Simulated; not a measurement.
## V_Sr (0) in a 56-atom cell of SrAl2S4 (Cccm)

How does the lattice of SrAl2S4 (Cccm) respond to V_Sr at charge 0, and which states lie at the filling edge? The model is a cell of 56 host atoms with 1 Sr taken out.

Main program and level: unnamed code; plane-wave PAW DFT, PBEsol; relaxation and single points of a defect supercell.

## (1) Starting point

The cell holds 55 atoms: 7 Sr, 16 Al and 32 S. Its edges and angles: a = 14.695 Å, b = 11.978 Å, c = 11.937 Å, α = 75.8°, β = 52.2°, γ = 52.0°. It derives from SrAl2S4 (space group Cccm). Nearest the centre at fractional (0.875, 0.375, 0.125): S30 at 3.07 Å, S26 at 3.07 Å, S34 at 3.07 Å, S37 at 3.07 Å, S46 at 3.11 Å, S42 at 3.11 Å, S43 at 3.11 Å, S44 at 3.11 Å.

Known beforehand: the electronic dielectric constant, (5.15, 4.65, 4.64), and the static one, (9.32, 8.46, 7.92), from a response run on this crystal (DFPT, PBEsol) at that run's own cell.

The cell's shortest repeat is 11.8 Å.

## (2) Geometry, PBEsol

Each atom starts 0.05 Å or so off its site in a random direction: a symmetric start keeps its symmetry, and would miss off-centre moves and Jahn–Teller distortions. Forces are taken at one point at (¼, ¼, ¼).

Input file q0.relax/input.yaml:

```yaml
crystal:
  lattice:
    - [0.0, 10.36681709, 10.41477452]
    - [5.91708563, 0.0, 10.41477452]
    - [5.91708563, 10.36681709, 0.0]
  atoms:
    - { symbol: Sr, position: [0.375, 0.875, 0.125] }
    - { symbol: Sr, position: [0.375, 0.875, 0.625] }
    - { symbol: Sr, position: [0.875, 0.375, 0.125] }
    - { symbol: Sr, position: [0.875, 0.375, 0.625] }
    - { symbol: Sr, position: [0.125, 0.625, 0.375] }
    - { symbol: Sr, position: [0.125, 0.625, 0.875] }
    - { symbol: Sr, position: [0.625, 0.125, 0.375] }
    - { symbol: Sr, position: [0.625, 0.125, 0.875] }
    - { symbol: Al, position: [0.11860939, 0.88139061, 0.11981368] }
    - { symbol: Al, position: [0.11860939, 0.88139061, 0.61981368] }
    - { symbol: Al, position: [0.61860939, 0.38139061, 0.11981368] }
    - { symbol: Al, position: [0.61860939, 0.38139061, 0.61981368] }
    - { symbol: Al, position: [0.38139061, 0.61860939, 0.38018632] }
    - { symbol: Al, position: [0.38139061, 0.61860939, 0.88018632] }
    - { symbol: Al, position: [0.88139061, 0.11860939, 0.38018632] }
    - { symbol: Al, position: [0.88139061, 0.11860939, 0.88018632] }
    - { symbol: Al, position: [0.36981368, 0.13018632, 0.36860939] }
    - { symbol: Al, position: [0.36981368, 0.13018632, 0.86860939] }
    - { symbol: Al, position: [0.86981368, 0.63018632, 0.36860939] }
    - { symbol: Al, position: [0.86981368, 0.63018632, 0.86860939] }
    - { symbol: Al, position: [0.13018632, 0.36981368, 0.13139061] }
    - { symbol: Al, position: [0.13018632, 0.36981368, 0.63139061] }
    - { symbol: Al, position: [0.63018632, 0.86981368, 0.13139061] }
    - { symbol: Al, position: [0.63018632, 0.86981368, 0.63139061] }
    - { symbol: S, position: [0.32363615, 0.67636385, 0.09106717] }
    - { symbol: S, position: [0.32363615, 0.67636385, 0.59106717] }
    - { symbol: S, position: [0.82363615, 0.17636385, 0.09106717] }
    - { symbol: S, position: [0.82363615, 0.17636385, 0.59106717] }
    - { symbol: S, position: [0.17636385, 0.82363615, 0.40893283] }
    - { symbol: S, position: [0.17636385, 0.82363615, 0.90893283] }
    - { symbol: S, position: [0.67636385, 0.32363615, 0.40893283] }
    - { symbol: S, position: [0.67636385, 0.32363615, 0.90893283] }
    - { symbol: S, position: [0.34106717, 0.15893283, 0.07363615] }
    - { symbol: S, position: [0.34106717, 0.15893283, 0.57363615] }
    - { symbol: S, position: [0.84106717, 0.65893283, 0.07363615] }
    - { symbol: S, position: [0.84106717, 0.65893283, 0.57363615] }
    - { symbol: S, position: [0.15893283, 0.34106717, 0.42636385] }
    - { symbol: S, position: [0.15893283, 0.34106717, 0.92636385] }
    - { symbol: S, position: [0.65893283, 0.84106717, 0.42636385] }
    - { symbol: S, position: [0.65893283, 0.84106717, 0.92636385] }
    - { symbol: S, position: [0.41743096, 0.91743096, 0.33256904] }
    - { symbol: S, position: [0.41743096, 0.91743096, 0.83256904] }
    - { symbol: S, position: [0.91743096, 0.41743096, 0.33256904] }
    - { symbol: S, position: [0.91743096, 0.41743096, 0.83256904] }
    - { symbol: S, position: [0.08256904, 0.08256904, 0.16743096] }
    - { symbol: S, position: [0.08256904, 0.08256904, 0.66743096] }
    - { symbol: S, position: [0.58256904, 0.58256904, 0.16743096] }
    - { symbol: S, position: [0.58256904, 0.58256904, 0.66743096] }
    - { symbol: S, position: [0.08256904, 0.58256904, 0.16743096] }
    - { symbol: S, position: [0.08256904, 0.58256904, 0.66743096] }
    - { symbol: S, position: [0.58256904, 0.08256904, 0.16743096] }
    - { symbol: S, position: [0.58256904, 0.08256904, 0.66743096] }
    - { symbol: S, position: [0.41743096, 0.41743096, 0.33256904] }
    - { symbol: S, position: [0.41743096, 0.41743096, 0.83256904] }
    - { symbol: S, position: [0.91743096, 0.91743096, 0.33256904] }
    - { symbol: S, position: [0.91743096, 0.91743096, 0.83256904] }
  supercell: [1, 1, 1]
  defects: [{ vacancy: 2 }]
basis:
  ecutwfc: 420
  xc_grid: 2
hamiltonian:
  xc: pbesol
kpoints:
  mp_grid: { grid: [1, 1, 1], shift: [0.25, 0.25, 0.25] }
scf:
  occupations: { method: fixed }
  max_iter: 100
output:
  forces: true
  charged_corrections: { epsilon: [5.15, 4.65, 4.64], static_epsilon: [9.32, 8.46, 7.92] }
relax:
  f_tol: 0.02
  max_steps: 80
  random_displacement: { amplitude: 0.05, seed: 7223 }
checkpoint:
  write: "../q0.relax.run"
  compress: false
  write_wavefunctions: true
  write_every: 100000
```

Launch:

```sh
dft run input.yaml --threads 4 --pin off --max-ram 7536MiB --backend cpu --events-out ev --progress --plain --runs-dir out
```

Numbers of over 12 decimals in the logs are rounded to 6 here.

The program printed:

```text
[... repeated set-up lines and file paths are left out, and long positions are rounded to six places ...]
Engine: dft, aarch64-unknown-linux-gnu
Pseudopotentials: kind: paw
Pseudopotential: Sr, paw, valence charge 10, recommended cutoff 420 eV (normal), Sr.paw
Pseudopotential: Al, paw, valence charge 3, recommended cutoff 420 eV (normal), Al.paw
Pseudopotential: S, paw, valence charge 6, recommended cutoff 420 eV (normal), S.paw
Functional definition: PBEsol
  exchange = pbesol_x
  correlation = pbesol_c
Crystal: 55 atoms, lattice volume = 1277.713 Å³
Basis set: ecut = 420 eV, 24919 PW (Γ), exchange–correlation on 200×162×160 points (8 copies of the dense FFT grid, shifted against one another)
Bands: 210, of which v1, the nominal top of the filled ones, is band 155 counted from 1 (154 counted from 0)
Symmetry: 1 space group operations
k-points: 1
Non-local potential: Sr, projectors of the file, l = 0: 3, l = 1: 2, l = 2: 2
Non-local potential: Al, projectors of the file, l = 0: 2, l = 1: 2, l = 2: 1
Non-local potential: S, projectors of the file, l = 0: 2, l = 1: 2, l = 2: 2
PAW form: soft (Blöchl's): semilocal exchange-correlation on the pseudo side does not see the compensation charge
PAW frozen core: Sr, regenerated for the run's functional, and the local potential with it (the file was generated under x = pbe(κ = 0.804, μ = 0.219515), c = pbe(β = 0.066725))
PAW frozen core: Al, regenerated for the run's functional, and the local potential with it (the file was generated under x = pbe(κ = 0.804, μ = 0.219515), c = pbe(β = 0.066725))
PAW frozen core: S, regenerated for the run's functional, and the local potential with it (the file was generated under x = pbe(κ = 0.804, μ = 0.219515), c = pbe(β = 0.066725))
PAW one-centre angular grid: Sr, 110 points (default); XC on 64 Gauss nodes
PAW one-centre angular grid: Al, 110 points (default); XC on 64 Gauss nodes
PAW one-centre angular grid: S, 110 points (default); XC on 64 Gauss nodes
Initial density: superposition of atomic densities (neutral atoms: chi_scale 0, normalization atom), corrected by the library's trained network
Initial wavefunctions: pseudopotential atomic-orbital guess
Functional: x = pbesol(κ = 0.804, μ = 0.123457), c = pbesol(β = 0.046)
SCF iter   1: F=—  HF=-61229.050899 eV  |F-HF|=—  |Δ(HF+E_count)|=         —  Δρ=7.51e-3  dr2=2.24e0  ethr=1.77e-3  ⟨swp⟩=8.0  Hψ=764  notcnv=0  defer=51
preconditioner: auto → Resta (q_TF=auto, 2.155 Å⁻¹)  ε∞=3.5  [insulator: Δε(μ)=0.055 eV  Ē_g=11.320 eV  n_scr=192 (ndim 8)  ℏωp=17.9 eV  f_vac=0.046  ε∞_Penn≈3.5]
SCF iter   2: F=—  HF=-61229.019347 eV  |F-HF|=—  |Δ(HF+E_count)|=   3.16e-2  Δρ=8.12e-3  dr2=2.54e0  ethr=7.22e-4  ⟨swp⟩=3.0  Hψ=287  notcnv=0  defer=53
SCF iter   3: F=—  HF=-61228.784567 eV  |F-HF|=—  |Δ(HF+E_count)|=   2.35e-1  Δρ=5.40e-3  dr2=1.10e0  ethr=7.22e-4  ⟨swp⟩=2.0  Hψ=174  notcnv=0  defer=52
SCF iter   4: F=—  HF=-61228.713215 eV  |F-HF|=—  |Δ(HF+E_count)|=   7.14e-2  Δρ=2.80e-3  dr2=3.09e-1  ethr=3.56e-4  ⟨swp⟩=2.0  Hψ=165  notcnv=0  defer=53
SCF iter   5: F=—  HF=-61228.688136 eV  |F-HF|=—  |Δ(HF+E_count)|=   2.51e-2  Δρ=1.39e-3  dr2=5.34e-2  ethr=9.97e-5  ⟨swp⟩=2.0  Hψ=165  notcnv=0  defer=53
SCF iter   6: F=—  HF=-61228.684582 eV  |F-HF|=—  |Δ(HF+E_count)|=   3.55e-3  Δρ=1.33e-3  dr2=6.91e-2  ethr=1.72e-5  ⟨swp⟩=3.0  Hψ=238  notcnv=0  defer=53
SCF iter   7: F=—  HF=-61228.681887 eV  |F-HF|=—  |Δ(HF+E_count)|=   2.69e-3  Δρ=1.14e-3  dr2=4.53e-2  ethr=1.72e-5  ⟨swp⟩=2.0  Hψ=165  notcnv=0  defer=53
SCF iter   8: F=—  HF=-61228.684740 eV  |F-HF|=—  |Δ(HF+E_count)|=   2.85e-3  Δρ=2.26e-3  dr2=1.85e-1  ethr=1.46e-5  ⟨swp⟩=1.0  Hψ=164  notcnv=0  defer=53  recentre
SCF iter   9: F=—  HF=-61228.685459 eV  |F-HF|=—  |Δ(HF+E_count)|=   7.20e-4  Δρ=3.01e-3  dr2=3.43e-1  ethr=1.46e-5  ⟨swp⟩=1.0  Hψ=164  notcnv=0  defer=53
SCF iter  10: F=—  HF=-61228.688329 eV  |F-HF|=—  |Δ(HF+E_count)|=   2.87e-3  Δρ=2.74e-3  dr2=2.83e-1  ethr=1.46e-5  ⟨swp⟩=1.0  Hψ=164  notcnv=0  defer=53
SCF iter  11: F=—  HF=-61228.688618 eV  |F-HF|=—  |Δ(HF+E_count)|=   2.90e-4  Δρ=2.36e-3  dr2=2.10e-1  ethr=1.46e-5  ⟨swp⟩=1.0  Hψ=164  notcnv=0  defer=53
SCF iter  12: F=—  HF=-61228.685209 eV  |F-HF|=—  |Δ(HF+E_count)|=   3.41e-3  Δρ=1.74e-3  dr2=1.15e-1  ethr=1.46e-5  ⟨swp⟩=1.0  Hψ=164  notcnv=0  defer=49
SCF iter  13: F=—  HF=-61228.681869 eV  |F-HF|=—  |Δ(HF+E_count)|=   3.34e-3  Δρ=3.23e-4  dr2=3.55e-3  ethr=1.46e-5  ⟨swp⟩=1.0  Hψ=164  notcnv=0  defer=48
SCF iter  14: F=—  HF=-61228.683400 eV  |F-HF|=—  |Δ(HF+E_count)|=   1.53e-3  Δρ=1.13e-3  dr2=4.78e-2  ethr=1.15e-6  ⟨swp⟩=2.0  Hψ=261  notcnv=0  defer=53
SCF iter  15: F=—  HF=-61228.682764 eV  |F-HF|=—  |Δ(HF+E_count)|=   6.36e-4  Δρ=3.44e-4  dr2=3.48e-3  ethr=1.15e-6  ⟨swp⟩=3.0  Hψ=266  notcnv=0  defer=53
SCF iter  16: F=—  HF=-61228.682663 eV  |F-HF|=—  |Δ(HF+E_count)|=   1.01e-4  Δρ=1.92e-4  dr2=1.30e-3  ethr=1.12e-6  ⟨swp⟩=1.0  Hψ=164  notcnv=0  defer=53
SCF iter  17: F=—  HF=-61228.682676 eV  |F-HF|=—  |Δ(HF+E_count)|=   1.25e-5  Δρ=1.04e-4  dr2=3.81e-4  ethr=4.19e-7  ⟨swp⟩=1.0  Hψ=164  notcnv=0  defer=53
SCF iter  18: F=—  HF=-61228.682719 eV  |F-HF|=—  |Δ(HF+E_count)|=   4.35e-5  Δρ=4.17e-4  dr2=6.50e-3  ethr=1.23e-7  ⟨swp⟩=1.0  Hψ=164  notcnv=0  defer=53  recentre
SCF iter  19: F=—  HF=-61228.682690 eV  |F-HF|=—  |Δ(HF+E_count)|=   2.94e-5  Δρ=1.97e-4  dr2=1.47e-3  ethr=1.23e-7  ⟨swp⟩=2.0  Hψ=165  notcnv=0  defer=53
SCF iter  20: F=—  HF=-61228.682696 eV  |F-HF|=—  |Δ(HF+E_count)|=   6.54e-6  Δρ=2.45e-4  dr2=2.25e-3  ethr=1.23e-7  ⟨swp⟩=1.0  Hψ=164  notcnv=0  defer=53
SCF iter  21: F=—  HF=-61228.682677 eV  |F-HF|=—  |Δ(HF+E_count)|=   1.89e-5  Δρ=2.72e-5  dr2=2.98e-5  ethr=1.23e-7  ⟨swp⟩=1.0  Hψ=164  notcnv=0  defer=53
SCF iter  22: F=—  HF=-61228.682677 eV  |F-HF|=—  |Δ(HF+E_count)|=   3.15e-8  Δρ=2.11e-5  dr2=1.64e-5  ethr=9.61e-9  ⟨swp⟩=1.0  Hψ=164  notcnv=0  defer=53
SCF iter  23: F=—  HF=-61228.682678 eV  |F-HF|=—  |Δ(HF+E_count)|=   8.08e-7  Δρ=6.32e-5  dr2=1.50e-4  ethr=3.23e-9  ⟨swp⟩=3.0  Hψ=434  notcnv=0  recentre
SCF iter  24: F=-61228.682676 eV  HF=-61228.682677 eV  |F-HF|=1.27e-6  |Δ(HF+E_count)|=   9.54e-7  Δρ=6.54e-6  dr2=1.54e-6  ethr=3.23e-9  ⟨swp⟩=2.0  Hψ=480  notcnv=0
SCF 1 converged in 24 iterations: F = -61228.682676 eV  dr2 = 1.54e-6
  greatest PAW one-centre occupation: 0.986 electrons in one spin orbital (limit 2), on the Sr atom at site 0 (counted from 0), in its partial waves of l = 0
relax step   1: F+E_penalty+E_count = -61228.68267588 eV  Δ(F+E_penalty+E_count) = +0.000e0 eV  max|allowed force component| = 1.735e0 eV/Å  Δτ_max = 0.0000 Å  (24 SCF iters, dr2 threshold 1.00e-5 eV, accepted)
[... the SCF cycles and remarks between the steps are left out from here to the last step ...]
relax step   2: F+E_penalty+E_count = -61229.22229100 eV  Δ(F+E_penalty+E_count) = -5.396e-1 eV  max|allowed force component| = 7.002e-1 eV/Å  Δτ_max = 0.1599 Å  (12 SCF iters, dr2 threshold 1.00e-4 eV, accepted)
relax step   3: F+E_penalty+E_count = -61229.44909149 eV  Δ(F+E_penalty+E_count) = -2.268e-1 eV  max|allowed force component| = 9.344e-2 eV/Å  Δτ_max = 0.1254 Å  (12 SCF iters, dr2 threshold 3.06e-5 eV, accepted)
relax step   4: F+E_penalty+E_count = -61229.43960226 eV  Δ(F+E_penalty+E_count) = +9.489e-3 eV  max|allowed force component| = 1.316e-1 eV/Å  Δτ_max = 0.0551 Å  (12 SCF iters, dr2 threshold 5.46e-7 eV, rejected (line search))
relax step   5: F+E_penalty+E_count = -61229.45762755 eV  Δ(F+E_penalty+E_count) = -8.536e-3 eV  max|allowed force component| = 2.967e-2 eV/Å  Δτ_max = 0.0212 Å  (13 SCF iters, accepted)
relax step   6: F+E_penalty+E_count = -61229.45424851 eV  Δ(F+E_penalty+E_count) = +3.379e-3 eV  max|allowed force component| = 5.515e-2 eV/Å  Δτ_max = 0.0321 Å  (12 SCF iters, rejected (line search))
SCF iter   1: F=—  HF=-61229.460577 eV  |F-HF|=—  |Δ(HF+E_count)|=         —  Δρ=8.27e-4  dr2=1.59e-2  ethr=7.76e-5  ⟨swp⟩=6.0  Hψ=599  notcnv=0  defer=53
SCF iter   2: F=—  HF=-61229.459131 eV  |F-HF|=—  |Δ(HF+E_count)|=   1.45e-3  Δρ=6.50e-4  dr2=1.45e-2  ethr=5.13e-6  ⟨swp⟩=3.0  Hψ=362  notcnv=0  defer=53
SCF iter   3: F=—  HF=-61229.458365 eV  |F-HF|=—  |Δ(HF+E_count)|=   7.67e-4  Δρ=4.88e-4  dr2=8.43e-3  ethr=4.67e-6  ⟨swp⟩=2.0  Hψ=162  notcnv=0  defer=53
SCF iter   4: F=—  HF=-61229.458719 eV  |F-HF|=—  |Δ(HF+E_count)|=   3.54e-4  Δρ=8.62e-4  dr2=2.66e-2  ethr=2.72e-6  ⟨swp⟩=1.0  Hψ=161  notcnv=0  defer=51  recentre
SCF iter   5: F=—  HF=-61229.457970 eV  |F-HF|=—  |Δ(HF+E_count)|=   7.49e-4  Δρ=3.75e-4  dr2=4.64e-3  ethr=2.72e-6  ⟨swp⟩=1.0  Hψ=161  notcnv=0  defer=49
SCF iter   6: F=—  HF=-61229.457793 eV  |F-HF|=—  |Δ(HF+E_count)|=   1.77e-4  Δρ=9.87e-5  dr2=2.24e-4  ethr=1.50e-6  ⟨swp⟩=1.0  Hψ=161  notcnv=0  defer=49
SCF iter   7: F=—  HF=-61229.457790 eV  |F-HF|=—  |Δ(HF+E_count)|=   3.31e-6  Δρ=3.15e-5  dr2=2.30e-5  ethr=7.23e-8  ⟨swp⟩=1.0  Hψ=161  notcnv=0  defer=49
SCF iter   8: F=—  HF=-61229.458801 eV  |F-HF|=—  |Δ(HF+E_count)|=   1.01e-3  Δρ=1.89e-5  dr2=1.03e-5  ethr=7.40e-9  ⟨swp⟩=3.0  Hψ=297  notcnv=0  defer=49
SCF iter   9: F=—  HF=-61229.458801 eV  |F-HF|=—  |Δ(HF+E_count)|=   3.71e-7  Δρ=8.64e-6  dr2=1.36e-6  ethr=3.32e-9  ⟨swp⟩=2.0  Hψ=162  notcnv=0  defer=49
SCF iter  10: F=—  HF=-61229.458802 eV  |F-HF|=—  |Δ(HF+E_count)|=   5.53e-7  Δρ=4.02e-6  dr2=3.22e-7  ethr=4.38e-10  ⟨swp⟩=3.0  Hψ=246  notcnv=0  defer=49
SCF iter  11: F=—  HF=-61229.458802 eV  |F-HF|=—  |Δ(HF+E_count)|=   2.25e-7  Δρ=2.29e-6  dr2=1.65e-7  ethr=3.23e-11  ⟨swp⟩=4.0  Hψ=666  notcnv=0
SCF iter  12: F=-61229.458802 eV  HF=-61229.458802 eV  |F-HF|=1.99e-8  |Δ(HF+E_count)|=   7.33e-8  Δρ=9.49e-7  dr2=2.69e-8  ethr=3.23e-11  ⟨swp⟩=4.0  Hψ=583  notcnv=0
SCF 7 converged in 12 iterations: F = -61229.458802 eV  dr2 = 2.69e-8
relax step   7: F+E_penalty+E_count = -61229.45880206 eV  Δ(F+E_penalty+E_count) = -1.175e-3 eV  max|allowed force component| = 1.544e-2 eV/Å  Δτ_max = 0.0116 Å  (12 SCF iters, accepted)
NSCF: frozen V_eff on 1 k-points
the band table was solved once a step of the walk had ended and its energy, with any forces and stress, was formed, with the checks that follow a solve (1190 applications of the Hamiltonian). They found nothing against the state; [...]
SCF converged after 12 iterations
Free energy (F): -61229.458802 eV
Harris-Foulkes:  -61229.458802 eV  (|F-HF|=1.99e-8)
Internal energy: -61229.458802 eV  (E = F + TS)
E sigma→0 (E₀):  -61229.458802 eV
Fermi energy:    4.023955 eV
--- Per-component energies (eV) ---
  E_band       = -979.802490
  E_kinetic    = 5530.169558
  E_local      = -10113.289004  (includes V_loc(G=0)·N_el)
  E_nonlocal   = 2500.641324
  E_hartree    = 3012.985593
  E_xc         = -4923.292393
  E_vxc        = -4412.725141  (∫ρ·V_xc dr)
  E_paw        = -44482.841645  (= ΣΔE_a)
  E_vpaw       = -510.570688  (= ΣTr[D̂ρ^β])
  E_aug_tail   = 0.000001  (compensation charges beyond the density's cutoff)
  E_ewald      = -12757.061270
  E_core_change = 3.229034  (= ΣΔE_core)
  E_smearing   = -0.000000  (= −TS)
  E_closure    = -0.000000  (closes the sum)
  Σ components = -61229.458802   (vs F -61229.458802, Δ=0.00e0)
--- Forces (eV/Å), atoms counted from 1 ---
  atom   1  Sr    -0.00353948     0.00126353    -0.00261982
  atom   2  Sr     0.00226210     0.00116011     0.00227080
  [... 7 atoms left out ...]
  atom  10  Al     0.00402010     0.00257503     0.00330492
  [... 9 atoms left out ...]
  atom  20  Al     0.00369843     0.00062776    -0.00119020
  [... 5 atoms left out ...]
  atom  26  S      0.00234258    -0.00109878     0.00086244
  [... 3 atoms left out ...]
  atom  30  S     -0.00191087     0.00687254    -0.00051526
  [... 3 atoms left out ...]
  atom  34  S     -0.00484417    -0.00185441     0.00105439
  [... 2 atoms left out ...]
  atom  37  S      0.00346942    -0.00322278     0.00001458
  [... 4 atoms left out ...]
  atom  42  S      0.00051184     0.00048520     0.00084618
  atom  43  S     -0.00432742     0.00052441    -0.00276241
  atom  44  S     -0.00330987     0.00341052     0.00461862
  [... 1 atom left out ...]
  atom  46  S      0.00218649    -0.00620381     0.00152555
  [... 9 atoms left out ...]
  max |Σ_I F_I| component: 4.13e-5 eV/Å
--- Band table (eV) ---
  k-point 0: bands = ["-29.5529", "-29.5375", "-29.5068", "-29.4277", [... 202 left out ...] "10.3124", "10.3820", "10.4285", "10.4634"]
--- Relaxed structure (7 steps of the walk, 5 accepted, 0 SCFs on fresh bases) ---
  F+E_penalty+E_count = -61229.45880206 eV   max|allowed force component| = 1.544e-2 eV/Å
  atoms:
    - { symbol: Sr, position: [0.376125, 0.875256, 0.123744] }
    - { symbol: Sr, position: [0.375030, 0.874565, 0.624529] }
    [... 7 atoms left out ...]
    - { symbol: Al, position: [0.625732, 0.382326, 0.118556] }
    [... 9 atoms left out ...]
    - { symbol: Al, position: [0.125267, 0.368741, 0.128250] }
    [... 5 atoms left out ...]
    - { symbol: S, position: [0.823882, 0.170772, 0.092163] }
    [... 3 atoms left out ...]
    - { symbol: S, position: [0.671520, 0.325805, 0.411174] }
    [... 3 atoms left out ...]
    - { symbol: S, position: [0.840873, 0.659517, 0.077820] }
    [... 2 atoms left out ...]
    - { symbol: S, position: [0.158921, 0.339967, 0.922231] }
    [... 4 atoms left out ...]
    - { symbol: S, position: [0.918608, 0.415080, 0.338320] }
    - { symbol: S, position: [0.916008, 0.414877, 0.830464] }
    - { symbol: S, position: [0.088346, 0.078445, 0.166069] }
    [... 1 atom left out ...]
    - { symbol: S, position: [0.580822, 0.587930, 0.166278] }
    [... 9 atoms left out ...]
```

Wall time 1.7 min (4 threads of Arm Neoverse V1, shared host); peak memory 1.8 GiB; 6.5 min of CPU time.

Relaxation path:

```tsv
step	energy less that of the first step (eV)	largest force component (eV/Å)
1	0.0000	1.7346
2	-0.5396	0.7002
3	-0.7664	0.0934
4	-0.7569	0.1316
5	-0.7750	0.0297
6	-0.7716	0.0551
7	-0.7761	0.0154
```

Relaxation steps 4, 6 were tried and not accepted.

The atoms that moved most (Å, from the sites as typed, ahead of the random displacement, the mean shift of all atoms taken out):

```tsv
atom	dx	dy	dz	length
Al19	0.012	0.088	-0.092	0.128
Al10	0.000	0.061	0.088	0.107
Al20	-0.023	-0.083	-0.058	0.104
Al14	0.008	-0.070	0.070	0.099
S42	0.022	0.072	-0.008	0.076
S44	-0.030	0.046	0.021	0.059
S26	-0.024	0.014	-0.052	0.059
S46	0.027	-0.030	0.042	0.058
```

The largest force component ends at 0.0154 eV/Å, within the tolerance of 0.02 eV/Å. The energy fell by 0.78 eV, counted from the randomly displaced start.

The atoms nearest to the centre after the run:

```tsv
atom	distance (Å)
S37	3.067
S34	3.079
S30	3.103
S26	3.130
S46	3.139
S43	3.145
S44	3.161
S42	3.178
```

(Part 1 of 2 ends here.)

[Logs are printed without paths, hosts, clocks, repeated set-up lines and the standing remarks that a program may print on its own settings, such as how far it seeks lower states.]

[Hosts, paths, dates, database ids (printed as entryN), source tags and the programs' standing remarks are cut or masked in the printed files.]

[A defect's name tells the site on which it was built; relaxed atoms can leave that site.]

[For some hosts the program warned that the k-mesh of the response run may be too coarse for force constants and the static dielectric constant; such warnings are not shown here.]
